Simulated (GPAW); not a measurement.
Records of electronic-structure calculations.

```json
{"subject": "Dielectric function and optical constants of TlBr", "lattice_ang": [[3.98, 0.0, 0.0], [0.0, 3.98, 0.0], [0.0, 0.0, 3.98]], "atoms": [["Tl", 0.0, 0.0, 0.0], ["Br", 0.5, 0.5, 0.5]], "method": "DFT, PBE, plane-wave PAW (GPAW data sets), scalar-relativistic, RPA, optical limit (and 1 further level or step)", "program": "GPAW 26.7.0", "settings_of_one_run": "response mesh 9×9×9, line width 0.15 eV, local field cutoff 50 eV, cutoff 500 eV, RPA kernel", "cost": "2 runs, 86 s in all on 1 thread of Arm Neoverse V2, shared host (the runs of this entry)", "notes": "Excitons and phonon-assisted transitions are missing; PBE gaps are as a rule too small, which pulls the onset down and ε∞ up, while the missing spin-orbit coupling works the other way with such heavy atoms. Distinct maxima of Im ε, read by a parabola through the highest points, lie at 4.83 eV (11), 6.58 eV (4.1) and 9.58 eV (2.4).", "results": {"electronic_dielectric_constant_eps_infinity_mean_over_x_y_and_z_by_symmetry_where_fewer_were_run_rpa": "5.64", "main_peak_of_im_epsilon_first_axis": "4.83 eV"}}
```

```json
{"subject": "How ZnSe (Stilleite) absorbs and reflects light", "lattice_ang": [[0.0, 2.8338, 2.8338], [2.8338, 0.0, 2.8338], [2.8338, 2.8338, 0.0]], "atoms": [["Se", 0.75, 0.75, 0.75], ["Zn", 0.0, 0.0, 0.0]], "method": "DFT, LDA, plane-wave PAW (GPAW data sets), scalar-relativistic, RPA, optical limit", "program": "GPAW 26.7.0", "settings": "response mesh 11×11×11, line width 0.15 eV, local field cutoff 50 eV, cutoff 500 eV, RPA kernel", "cost": "1 run, 7.5 s in all on 1 thread of Arm Neoverse V2, shared host (the runs of this entry)", "notes": "In this version of GPAW the matrix elements of the optical limit are incomplete, which can lower ε − 1 by up to a tenth where first-row anions or d states rule, and shift it by more in d metals. Excitons and phonon-assisted transitions are missing; LDA gaps are as a rule too small, which pulls the onset down and ε∞ up. Distinct maxima of Im ε, read by a parabola through the highest points, lie at 3.21 eV (7.6), 3.85 eV (8.4), 5.23 eV (11) and 5.56 eV (11).", "results": {"electronic_dielectric_constant_eps_infinity_mean_over_x_y_and_z_by_symmetry_where_fewer_were_run_rpa": "7.71", "main_peak_of_im_epsilon_first_axis": "5.23 eV"}}
```

[Machine, clock and banner lines and Python warnings are left out of the logs.]

[Logs are printed without paths, hosts, clocks, repeated set-up lines and the standing remarks that a program may print on its own settings, such as how far it seeks lower states.]

[Hosts, paths, dates, database ids (printed as entryN), source tags and the programs' standing remarks are cut or masked in the printed files.]
